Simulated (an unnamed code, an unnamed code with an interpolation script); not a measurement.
# G0W0 band structure of SnS (Pnma), part 2 of 3

Wanted: quasiparticle gap and band widths of SnS (Pnma) over the whole zone.

unnamed code; PBE, Wannier functions and G0W0, plane waves, PAW. Known limits of the many-body steps: not at the basis limit; no spin-orbit coupling; coarse k mesh.

So far. Step 2 (PBE bands): The gap is indirect, with the least direct gap 0.13 eV higher.

### Step 3. Wannier functions (S:3p Sn:5s Sn:5p) on 4×8×8

Localised functions give a small Hamiltonian that interpolates between mesh points at no cost.

This step: maximally localised Wannier functions, PBE, plane waves, PAW; PAW set soft_1.

Input file input.yaml:

```yaml
crystal:
  lattice:
    - [11.2, 0.0, 0.0]
    - [0.0, 3.987, 0.0]
    - [0.0, 0.0, 4.334]
  atoms:
    - { symbol: Sn, position: [0.1194, 0.25, 0.1198] }
    - { symbol: Sn, position: [0.3806, 0.75, 0.6198] }
    - { symbol: Sn, position: [0.6194, 0.25, 0.3802] }
    - { symbol: Sn, position: [0.8806, 0.75, 0.8802] }
    - { symbol: S, position: [0.8508, 0.25, 0.4793] }
    - { symbol: S, position: [0.6492, 0.75, 0.9793] }
    - { symbol: S, position: [0.3508, 0.25, 0.0207] }
    - { symbol: S, position: [0.1492, 0.75, 0.5207] }
kpoints:
  mp_grid: { grid: [2, 4, 4] }
hamiltonian:
  xc: pbe
  pseudopotentials: { kind: paw, paw: { folder: soft_1 } }
scf:
  occupations: { method: fixed }
  n_extra_bands: 102
output:
  wannier:
    kmesh: [4, 8, 8]
    projections:
      - { species: S, l: p, shell: 3 }
      - { species: Sn, l: s, shell: 5 }
      - { species: Sn, l: p, shell: 5 }
    minimise: true
    write_hr: true
    seedname: w
    conv_tol: 1.0e-06
    max_iter: 20000
    stability_check: false
    disentanglement:
      window: [0.01, 15.88]
      frozen_window: [0.01, 11.84]
      conv_tol: 1.0e-08
```

The run is started by

```console
dft run input.yaml --threads 3 --pin off --max-ram 92160MiB --backend cuda --events-out ev --progress --plain --runs-dir out --devices 1 --max-vram 13GiB
```

Numbers of over 12 decimals in the logs are rounded to 6 here.

Log:

```text
[...]
GPUs: using 1 of 1 available (devices: 1).
[...]
GPU FFT provider: cuFFT
GPU libraries: cuBLAS 13.8.2, cuFFT 12.4.0, cuSOLVER 12.3.4
Crystal: 8 atoms, lattice volume = 193.532 Å³
Basis set: ecut = 420 eV, 3783 PW (Γ)
Bands: 142, of which v1, the nominal top of the filled ones, is band 40 counted from 1 (39 counted from 0)
Symmetry: 8 space group operations
[...]
k-points: 18 of 32
[...]
GPU buffer pool allocated for 60750 grid points (all kernels)
[...]
SCF iter   1: F=—  HF=-27709.271072 eV  |F-HF|=—  |Δ(HF+E_count)|=         —  Δρ=2.39e-2  dr2=1.30e0  ethr=3.10e-3  ⟨swp⟩=4.2  Hψ=8840  notcnv=0  defer=1786
[...]
SCF iter   8: F=-27709.007196 eV  HF=-27709.007196 eV  |F-HF|=6.02e-8  |Δ(HF+E_count)|=   5.71e-8  Δρ=3.91e-6  dr2=7.85e-8  ethr=1.25e-10  ⟨swp⟩=15.9  Hψ=23191  notcnv=0
SCF 1 converged in 8 iterations: F = -27709.007196 eV  dr2 = 7.85e-8
[...]
NSCF: frozen V_eff on 18 k-points
the band table was solved once the SCF had ended and its energy, with any forces and stress, was formed, with the checks that follow a solve (9788 applications of the Hamiltonian). They found nothing against the state; the energy, forces and stress were not computed again (output.eigenvalues in the input reference)
[...]
the Wannier pass solved 79 of the 256 points of its mesh, and has the states at the others by symmetry: states obtained by the crystal's operations at points that were solved too leave a residual of 4.13e-13 eV (read by the count's bands and the next), within 1.11e-5 eV
SCF converged after 8 iterations
Free energy (F): -27709.007196 eV
[...]
Internal energy: -27709.007196 eV  (E = F + TS)
E sigma→0 (E₀):  -27709.007196 eV
Fermi energy:    8.266139 eV
[...]
--- Band table (eV; the first three rows and the last of 18) ---
  k-point 0: bands = [... 36 lower, 6.4035, 7.1204, 7.5159, 7.7785, 9.2566, 11.2453, 11.2921, 11.3615, ... 98 higher]
  k-point 1: bands = [... 36 lower, 6.9638, 7.1600, 7.7447, 8.0356, 9.7190, 9.8171, 10.8035, 10.9232, ... 98 higher]
  k-point 2: bands = [... 36 lower, 7.3404, 7.3404, 8.2279, 8.2279, 9.8235, 9.8235, 10.3044, 10.3044, ... 98 higher]
  k-point 17: bands = [... 36 lower, 6.6548, 6.6548, 6.6548, 6.6548, 10.9607, 10.9607, 10.9607, 10.9607, ... 98 higher]
Wannier search: line search 1 of at most 20000: gauge-dependent spread (as the search counts it) 18.3764506 Å², largest recent change 8.6e-1 Å² against conv_tol 1.0e-6 Å², 0 stops escaped
[...]
WARN: <dir> 2742 periodic images of 2624 elements of H(R) lie 4.88e-4 to 1.95e-3 Å beyond their element's nearest image, near the 9.77e-4 Å window within which an element is shared among its images; whether they share it moves the interpolated H(k) by 6.3e-3 eV (Frobenius norm, root mean square over the Brillouin zone); at the model's own mesh points H(k) does not change
```

Elapsed: 38 s, on 1 × NVIDIA H100 80GB HBM3 (shared by 6 runs) with 3 threads of AMD EPYC 7R13 (Zen 3), shared host; peak memory 1.5 GiB; 60 s of CPU time.

w.win, one line in 2:

```text
! dft wannier90 interface
! states of the run's bands (counted from 1): 1-58
num_wann  = 28
conv_tol = 1e-6
dis_win_min = 0.01
dis_froz_min = 0.01
dis_num_iter = 10000
guiding_centres = true

Ang
                      0.0                    3.987                      0.0
end unit_cell_cart
begin atoms_frac
Sn                    0.3806                     0.75                   0.6198
Sn                    0.8806                     0.75                   0.8802
S                     0.6492                     0.75                   0.9793
S                     0.1492                     0.75                   0.5207
```

Numbers from this step:

```
gauge-invariant spread     : 65.27 Å²
diagonal spread            : 0.3148 Å²
off-diagonal spread        : 7.981 Å²
total spread               : 73.56 Å²
least projectability       : 0.3275
localisation steps         : 1219
disentanglement steps      : 114
r.m.s. interpolation error : 0.001367 eV
r.m.s. error near the gap  : 0.001967 eV
```

Near the gap the model misses directly solved bands by 2.0 meV r.m.s. and by 23 meV at most in the window tested. This tests the starting bands, not the corrections carried with them.

Wannier functions, by row:

| function | x (Å) | y (Å) | z (Å) | spread (Å²) | nearest atom | distance (Å) |
| --- | --- | --- | --- | --- | --- | --- |
| 1 | 9.514 | 0.997 | 2.037 | 1.856 | S5 | 0.043 |
| 2 | 9.603 | 0.997 | 2.134 | 1.99 | S5 | 0.093 |
| 3 | 9.507 | 0.997 | 2.056 | 1.812 | S5 | 0.031 |
| 4 | 7.286 | 2.99 | 4.204 | 1.856 | S6 | 0.043 |
| 5 | 7.197 | 2.99 | 4.301 | 1.99 | S6 | 0.093 |
| 6 | 7.293 | 2.99 | 4.223 | 1.812 | S6 | 0.031 |
| 7 | 3.914 | 0.997 | 0.13 | 1.856 | S7 | 0.043 |
| 8 | 4.003 | 0.997 | 0.033 | 1.99 | S7 | 0.093 |
| 9 | 3.907 | 0.997 | 0.111 | 1.812 | S7 | 0.031 |
| 10 | 1.686 | 2.99 | 2.297 | 1.856 | S8 | 0.043 |
| 11 | 1.597 | 2.99 | 2.2 | 1.99 | S8 | 0.093 |
| 12 | 1.693 | 2.99 | 2.278 | 1.812 | S8 | 0.031 |
| 13 | 1.863 | 0.996 | 1.014 | 3.428 | Sn1 | 0.722 |
| 14 | 3.737 | 2.991 | 3.181 | 3.428 | Sn2 | 0.722 |
| 15 | 7.463 | 0.996 | 1.153 | 3.428 | Sn3 | 0.722 |
| 16 | 9.337 | 2.991 | 3.32 | 3.428 | Sn4 | 0.722 |
| 17 | 1.436 | 0.349 | 0.082 | 3.006 | Sn1 | 0.788 |
| 18 | 0.637 | 0.997 | 0.874 | 3.293 | Sn1 | 0.785 |
| 19 | 1.436 | 1.645 | 0.083 | 3.006 | Sn1 | 0.788 |
| 20 | 4.164 | 3.638 | 2.249 | 3.006 | Sn2 | 0.788 |
| 21 | 4.963 | 2.99 | 3.041 | 3.293 | Sn2 | 0.785 |
| 22 | 4.164 | 2.342 | 2.25 | 3.006 | Sn2 | 0.788 |
| 23 | 7.036 | 0.349 | 2.085 | 3.006 | Sn3 | 0.788 |
| 24 | 6.237 | 0.997 | 1.293 | 3.293 | Sn3 | 0.785 |
| 25 | 7.036 | 1.645 | 2.084 | 3.006 | Sn3 | 0.788 |
| 26 | 9.764 | 3.638 | 4.252 | 3.006 | Sn4 | 0.788 |
| 27 | 10.56 | 2.99 | 3.46 | 3.293 | Sn4 | 0.785 |
| 28 | 9.764 | 2.342 | 4.251 | 3.006 | Sn4 | 0.788 |

Frozen up to 3.50 eV; above it the model need not follow the bands. Electronic bands along the path, in eV, zero at the valence-band top:

| point | band 37 | band 38 | band 39 | band 40 | band 41 | band 42 | band 43 | band 44 |
| --- | --- | --- | --- | --- | --- | --- | --- | --- |
| Γ | -1.93 | -1.22 | -0.82 | -0.56 | 0.92 | 2.91 | 2.96 | 3.03 |
| halfway | -1.99 | -1.76 | -0.75 | -0.58 | 1.61 | 2.72 | 2.79 | 3.13 |
| X | -2.15 | -2.15 | -0.65 | -0.65 | 2.64 | 2.64 | 2.69 | 2.69 |
| halfway | -1.68 | -1.68 | -0.55 | -0.55 | 1.78 | 1.78 | 2.73 | 2.73 |
| S | -1.11 | -1.11 | -1.11 | -1.11 | 1.63 | 1.63 | 1.63 | 1.63 |
| halfway | -1.11 | -1.11 | -1.01 | -1.01 | 1.38 | 1.38 | 1.72 | 1.72 |
| Y | -1.04 | -1.04 | -0.95 | -0.95 | 1.25 | 1.25 | 1.65 | 1.65 |
| halfway | -1.76 | -0.86 | -0.80 | -0.27 | 1.15 | 1.41 | 2.52 | 2.63 |
| Γ | -1.93 | -1.22 | -0.82 | -0.56 | 0.92 | 2.91 | 2.96 | 3.03 |
| halfway | -1.37 | -1.18 | -0.59 | -0.30 | 1.38 | 1.48 | 2.47 | 2.59 |
| Z | -1.00 | -1.00 | -0.11 | -0.11 | 1.49 | 1.49 | 1.97 | 1.97 |
| halfway | -0.87 | -0.87 | -0.08 | -0.08 | 1.44 | 1.44 | 1.97 | 1.97 |
| U | -0.79 | -0.79 | -0.07 | -0.07 | 1.44 | 1.44 | 1.92 | 1.92 |
| halfway | -1.73 | -1.73 | -1.29 | -1.29 | 2.48 | 2.48 | 3.16 | 3.16 |
| R | -1.68 | -1.68 | -1.68 | -1.68 | 2.63 | 2.63 | 2.63 | 2.63 |
| halfway | -2.13 | -2.13 | -1.49 | -1.49 | 2.66 | 2.66 | 2.84 | 2.84 |
| T | -2.43 | -2.43 | -1.49 | -1.49 | 2.79 | 2.79 | 2.97 | 2.97 |
| halfway | -1.59 | -1.59 | -0.95 | -0.95 | 1.62 | 1.62 | 3.14 | 3.14 |
| Z | -1.00 | -1.00 | -0.11 | -0.11 | 1.49 | 1.49 | 1.97 | 1.97 |
| jump to X | -2.15 | -2.15 | -0.65 | -0.65 | 2.64 | 2.64 | 2.69 | 2.69 |
| halfway | -1.19 | -1.19 | -0.77 | -0.77 | 2.02 | 2.02 | 2.83 | 2.83 |
| U | -0.79 | -0.79 | -0.07 | -0.07 | 1.44 | 1.44 | 1.92 | 1.92 |
| jump to Y | -1.04 | -1.04 | -0.95 | -0.95 | 1.25 | 1.25 | 1.65 | 1.65 |
| halfway | -2.23 | -2.23 | -0.95 | -0.95 | 1.41 | 1.41 | 2.92 | 2.92 |
| T | -2.43 | -2.43 | -1.49 | -1.49 | 2.79 | 2.79 | 2.97 | 2.97 |
| jump to S | -1.11 | -1.11 | -1.11 | -1.11 | 1.63 | 1.63 | 1.63 | 1.63 |

The same for Kohn-Sham, solved directly:

| point | band 37 | band 38 | band 39 | band 40 | band 41 | band 42 | band 43 | band 44 |
| --- | --- | --- | --- | --- | --- | --- | --- | --- |
| Γ | -1.93 | -1.22 | -0.82 | -0.56 | 0.92 | 2.91 | 2.96 | 3.03 |
| X | -2.15 | -2.15 | -0.65 | -0.65 | 2.64 | 2.64 | 2.69 | 2.69 |
| S | -1.11 | -1.11 | -1.11 | -1.11 | 1.63 | 1.63 | 1.63 | 1.63 |
| Y | -1.04 | -1.04 | -0.95 | -0.95 | 1.25 | 1.25 | 1.65 | 1.65 |
| Γ | -1.93 | -1.22 | -0.82 | -0.56 | 0.92 | 2.91 | 2.96 | 3.03 |
| Z | -1.00 | -1.00 | -0.11 | -0.11 | 1.49 | 1.49 | 1.97 | 1.97 |
| U | -0.79 | -0.79 | -0.07 | -0.07 | 1.44 | 1.44 | 1.92 | 1.92 |
| R | -1.68 | -1.68 | -1.68 | -1.68 | 2.63 | 2.63 | 2.63 | 2.63 |
| T | -2.43 | -2.43 | -1.49 | -1.49 | 2.79 | 2.79 | 2.97 | 2.97 |
| Z | -1.00 | -1.00 | -0.11 | -0.11 | 1.49 | 1.49 | 1.97 | 1.97 |
| X | -2.15 | -2.15 | -0.65 | -0.65 | 2.64 | 2.64 | 2.69 | 2.69 |
| U | -0.79 | -0.79 | -0.07 | -0.07 | 1.44 | 1.44 | 1.92 | 1.92 |
| Y | -1.04 | -1.04 | -0.95 | -0.95 | 1.25 | 1.25 | 1.65 | 1.65 |
| T | -2.43 | -2.43 | -1.49 | -1.49 | 2.79 | 2.79 | 2.97 | 2.97 |

### Step 4. G0W0 at every point of the mesh: 2×4×4 mesh, 727 empty bands, screening to 140 eV, PAW set soft_1 files

G0W0 replaces the xc potential by the self-energy, built once from these orbitals. Only a window of levels is corrected, while the sums run over the empty bands that the input names.

This step: G0W0 on PBE, plane waves, PAW; PAW set soft_1.

input.yaml, the sections that differ from step 3:

```yaml
scf:
  occupations: { method: fixed }
gw:
  n_empty_bands: 727
  ecut_chi: 140.0
  qp_bands: [v16, c10]
  screening: { model: contour_deformation }
# crystal, kpoints, hamiltonian: as in step 3
# output: removed
```

Log:

```text
GPUs: using 1 of 1 available (devices: 1).
[...]
GPU FFT provider: cuFFT
GPU libraries: cuBLAS 13.8.2, cuFFT 12.4.0, cuSOLVER 12.3.4
Crystal: 8 atoms, lattice volume = 193.532 Å³
Basis set: ecut = 420 eV, 3783 PW (Γ)
Bands: 48, of which v1, the nominal top of the filled ones, is band 40 counted from 1 (39 counted from 0)
Symmetry: 8 space group operations
[...]
k-points: 18 of 32
[...]
GPU buffer pool allocated for 60750 grid points (all kernels)
[...]
SCF iter   1: F=—  HF=-27709.268611 eV  |F-HF|=—  |Δ(HF+E_count)|=         —  Δρ=2.39e-2  dr2=1.29e0  ethr=3.10e-3  ⟨swp⟩=5.0  Hψ=3016  notcnv=0  defer=75
[...]
SCF iter   8: F=-27709.007196 eV  HF=-27709.007196 eV  |F-HF|=3.60e-9  |Δ(HF+E_count)|=   2.39e-7  Δρ=3.72e-6  dr2=2.66e-8  ethr=1.25e-10  ⟨swp⟩=12.2  Hψ=3596  notcnv=0
SCF 1 converged in 8 iterations: F = -27709.007196 eV  dr2 = 2.66e-8
[...]
G₀W₀ screening: q 1/18
[... further progress lines ...]
SCF converged after 8 iterations
Free energy (F): -27709.007196 eV
[...]
Internal energy: -27709.007196 eV  (E = F + TS)
E sigma→0 (E₀):  -27709.007196 eV
Fermi energy:    8.266154 eV
[...]
--- Band table (eV; the first three rows and the last of 18) ---
  k-point 0: bands = [... 36 lower, 6.4036, 7.1204, 7.5160, 7.7785, 9.2566, 11.2453, 11.2921, 11.3615, ... 4 higher]
  k-point 1: bands = [... 36 lower, 6.9638, 7.1601, 7.7447, 8.0356, 9.7190, 9.8171, 10.8035, 10.9232, ... 4 higher]
  k-point 2: bands = [... 36 lower, 7.3404, 7.3404, 8.2279, 8.2279, 9.8235, 9.8235, 10.3044, 10.3044, ... 4 higher]
  k-point 17: bands = [... 36 lower, 6.6549, 6.6549, 6.6549, 6.6549, 10.9607, 10.9607, 10.9607, 10.9607, ... 4 higher]
--- G₀W₀: contour deformation, 7 samples at zero and on the imaginary axis and 2 off it, 32 q-points, 727 empty bands' worth ---
  eigenvalues of the whole cell's RPA ε∞ on this k-mesh (on a slab, of 1 + 4πα/V) = 12.5044, 13.1351, 17.3505; static W/v taken at q = 0 is 0.072216
  bands read: the sum over 767 bands ends inside a degenerate multiplet in 14 slots, whose members it reads at an even weight; the widest, k=15: bands 765 to 768 (counted from 1) at 3/4 each
    ik  band        ε_KS         Σx   Σc(E_QP)       V_xc       Z   E_QP_lin       E_QP  E_QP is
     0    25      1.0693   -18.5613     3.9518   -14.1016  0.7077     0.5522     0.5614  root
     0    26      2.1551   -18.2317     3.1947   -14.5420  0.7090     1.6601     1.6601  root
     0    27      2.7485   -16.6038     3.4232   -12.6819  0.6914     2.2522     2.2499  root
     0    28      3.6274   -18.0628     3.0082   -14.5935  0.6922     3.1618     3.1662  root
     0    29      3.6483   -18.4669     2.8317   -15.1941  0.6966     3.2053     3.2072  root
     0    30      4.6788   -16.7573     2.9970   -13.2786  0.6917     4.1897     4.1971  root
     0    31      4.7816   -17.0734     2.8454   -13.7255  0.6965     4.2692     4.2791  root
     0    32      4.8585   -16.4633     2.8799   -13.0953  0.6934     4.3658     4.3704  root
     0    33      5.1346   -17.2003     2.5593   -14.1547  0.7025     4.6434     4.6483  root
     0    34      5.1751   -17.3697     2.7129   -14.1549  0.7016     4.6649     4.6733  root
     0    35      5.8936   -17.3151     2.4049   -14.4181  0.7114     5.3955     5.4015  root
     0    36      6.1795   -17.3979     2.4067   -14.5245  0.7072     5.7057     5.7130  root
     0    37      6.4036   -17.8219     2.2625   -15.0834  0.7197     5.9216     5.9276  root
     0    38      7.1204   -16.4799     1.3740   -14.6237  0.7366     6.6327     6.6382  root
[...]
17    46     12.8339    -8.9389    -4.8258   -13.8408  0.7224    12.9101    12.9099  root
    17    47     12.8339    -8.9389    -4.8258   -13.8408  0.7224    12.9101    12.9099  root
    17    48     12.8339    -8.9389    -4.8258   -13.8408  0.7224    12.9101    12.9099  root
    17    49     14.8244    -8.8652    -5.6071   -14.5767  0.7093    14.9292    14.9289  root
    17    50     14.8244    -8.8652    -5.6071   -14.5767  0.7093    14.9292    14.9289  root
```

It took 1.9 min on 1 × NVIDIA H100 80GB HBM3 (shared by 6 runs) with 3 threads; peak memory 2.5 GiB.

Numbers from this step:

```yaml
bands_summed: 767
rpa_eps_infinity_on_this_mesh_eigenvalues: 12.50, 13.14, 17.35
plane_waves_in_the_screening_matrix: 735
q_points_in_the_mesh: 32
g0w0_gap_on_the_mesh: 1.321 eV
k_of_the_valence_top: -0.5, 0, -0.5
k_of_the_conduction_bottom: 0, 0, 0
starting_gap_on_the_mesh: 0.9904 eV
z_at_the_valence_top: 0.7566
z_at_the_conduction_bottom: 0.7774
least_direct_g0w0_gap_on_the_computed_points: 1.773 eV
```

The gap on the mesh goes from 0.99 eV to 1.32 eV, a correction of +0.33 eV. Between the two edge states, bare exchange in place of the xc potential would open the gap by 4.16 eV, and correlation takes back 3.83 eV. The start differs from the 0.80 eV found before because this mesh misses an edge.

### Step 5. Interpolating the corrections

A script adds the corrections, carried to the Wannier functions and back, to the PBE levels, along the path and on a 4×13×13 mesh.

| Property | Result |
| --- | --- |
| G0W0 gap over the zone | 0.956 eV |
| starting gap over the zone | 0.761 eV |
| least direct G0W0 gap | 1.156 eV |
| G0W0 gap on the mesh | 1.321 eV |
| valence width, start | 8.182 eV |
| valence width, G0W0 | 8.331 eV |
| gap by a rigid shift | 1.091 eV |

Levels solved directly plus the interpolated quasiparticle correction. Limits: finite bands, cutoff and mesh; no spin-orbit coupling; coarse k mesh. Quasiparticle bands along the path, in eV, zero at the valence-band top of each set:

```
    point  band 37  band 38  band 39  band 40  band 41  band 42
        Γ    -2.07    -1.36    -0.96    -0.66     1.21     3.21
  halfway    -2.13    -1.89    -0.88    -0.68     1.90     3.05
        X    -2.29    -2.29    -0.76    -0.76     3.00     3.00
  halfway    -1.83    -1.83    -0.66    -0.66     2.08     2.08
        S    -1.26    -1.26    -1.26    -1.26     1.94     1.94
  halfway    -1.25    -1.25    -1.17    -1.17     1.68     1.68
        Y    -1.18    -1.18    -1.12    -1.12     1.53     1.53
  halfway    -1.92    -1.00    -0.94    -0.35     1.42     1.73
        Γ    -2.07    -1.36    -0.96    -0.66     1.21     3.21
  halfway    -1.54    -1.27    -0.68    -0.37     1.72     1.78
        Z    -1.10    -1.10    -0.13    -0.13     1.78     1.78
  halfway    -0.97    -0.97    -0.11    -0.11     1.73     1.73
        U    -0.90    -0.90    -0.11    -0.11     1.75     1.75
  halfway    -1.89    -1.89    -1.45    -1.45     2.88     2.88
        R    -1.85    -1.85    -1.85    -1.85     2.96     2.96
  halfway    -2.32    -2.32    -1.66    -1.66     3.01     3.01
        T    -2.62    -2.62    -1.66    -1.66     3.16     3.16
  halfway    -1.74    -1.74    -1.09    -1.09     1.96     1.96
        Z    -1.10    -1.10    -0.13    -0.13     1.78     1.78
jump to X    -2.29    -2.29    -0.76    -0.76     3.00     3.00
  halfway    -1.31    -1.31    -0.87    -0.87     2.38     2.38
        U    -0.90    -0.90    -0.11    -0.11     1.75     1.75
jump to Y    -1.18    -1.18    -1.12    -1.12     1.53     1.53
  halfway    -2.40    -2.40    -1.10    -1.10     1.73     1.73
        T    -2.62    -2.62    -1.66    -1.66     3.16     3.16
jump to S    -1.26    -1.26    -1.26    -1.26     1.94     1.94
```

The same for PBE:

```csv
point,band 37,band 38,band 39,band 40,band 41,band 42
Γ,-1.93,-1.22,-0.82,-0.56,0.92,2.91
X,-2.15,-2.15,-0.65,-0.65,2.64,2.64
S,-1.11,-1.11,-1.11,-1.11,1.63,1.63
Y,-1.04,-1.04,-0.95,-0.95,1.25,1.25
Γ,-1.93,-1.22,-0.82,-0.56,0.92,2.91
Z,-1.00,-1.00,-0.11,-0.11,1.49,1.49
U,-0.79,-0.79,-0.07,-0.07,1.44,1.44
R,-1.68,-1.68,-1.68,-1.68,2.63,2.63
T,-2.43,-2.43,-1.49,-1.49,2.79,2.79
Z,-1.00,-1.00,-0.11,-0.11,1.49,1.49
X,-2.15,-2.15,-0.65,-0.65,2.64,2.64
U,-0.79,-0.79,-0.07,-0.07,1.44,1.44
Y,-1.04,-1.04,-0.95,-0.95,1.25,1.25
T,-2.43,-2.43,-1.49,-1.49,2.79,2.79
```

Minima of the lowest conduction band, from levels solved directly at the displaced points, plus the interpolated correction; masses are left empty at degenerate points, on flat bands and where the interpolated correction rules the curvature; G0W0 masses are rough. Conduction valleys, by row:

```
point  k (reciprocal lattice)  valleys in the zone  G0W0 level above the valence top (eV)  PBE level above the valence top (eV)  G0W0 principal masses (m_e)  PBE principal masses (m_e)
    -      -0.000 0.325 0.000                    2                                  0.956                                 0.761            0.105 0.168 0.446           0.125 0.197 0.619
    Γ       0.000 0.000 0.000                    1                                  1.209                                 0.919            0.086 0.907 1.892           0.084 0.988 1.972
    -      -0.000 0.380 0.238                    4                                  1.283                                 1.004            0.131 0.136 2.694           0.135 0.152 2.652
    -       0.000 0.000 0.345                    2                                  1.392                                 1.165                            -                           -
    Y      0.000 -0.500 0.000                    1                                   1.53                                 1.249                            -                           -
```

Second differences of levels solved directly at the displaced points, plus the interpolated correction, at the quasiparticle band edges; no spin-orbit coupling; left empty where the band is flat or the interpolated correction rules the curvature. Effective masses, by row:

```csv
carrier,point,Cartesian direction,band,PBE mass (m_e),G0W0 mass (m_e)
hole,0.000 0.000 -0.440,010,40,0.244,0.236
hole,0.000 0.000 -0.440,001,40,0.192,0.173
hole,0.000 0.000 -0.440,110,40,0.443,0.413
hole,0.000 0.000 -0.440,111,40,0.309,0.282
electron,-0.000 0.325 0.000,100,41,0.642,0.454
electron,-0.000 0.325 0.000,010,41,0.123,0.104
electron,-0.000 0.325 0.000,001,41,0.197,0.168
electron,-0.000 0.325 0.000,110,41,0.207,0.169
electron,-0.000 0.325 0.000,111,41,0.204,0.169
```

Corrections by starting level (eV, on the run's own energy scale, so only their differences matter):

```
start  correction
-7.94       −0.48
-7.10       −0.51
-5.95       −0.46
-4.28       −0.49
-3.33       −0.50
-2.97       −0.49
-2.38       −0.50
-1.90       −0.48
-1.22       −0.50
-0.48       −0.44
 0.00       −0.38
 1.48       −0.02
 1.72      +0.003
 2.62       +0.01
 3.04       +0.05
 3.62       +0.08
 4.57       +0.08
 5.09       +0.10
```

(Continued in part 3 of 3.)

[Paths, hosts, dates, memory and timing lines, banners, echoed tables and standing remarks are left out of the program output.]

[Logs are printed without paths, hosts, clocks, repeated set-up lines and the standing remarks that a program may print on its own settings, such as how far it seeks lower states.]

[Runs of the session that timed out or met a known fault of the program may be left out.]

[Hosts, paths, dates, database ids (printed as entryN), source tags and the programs' standing remarks are cut or masked in the printed files.]
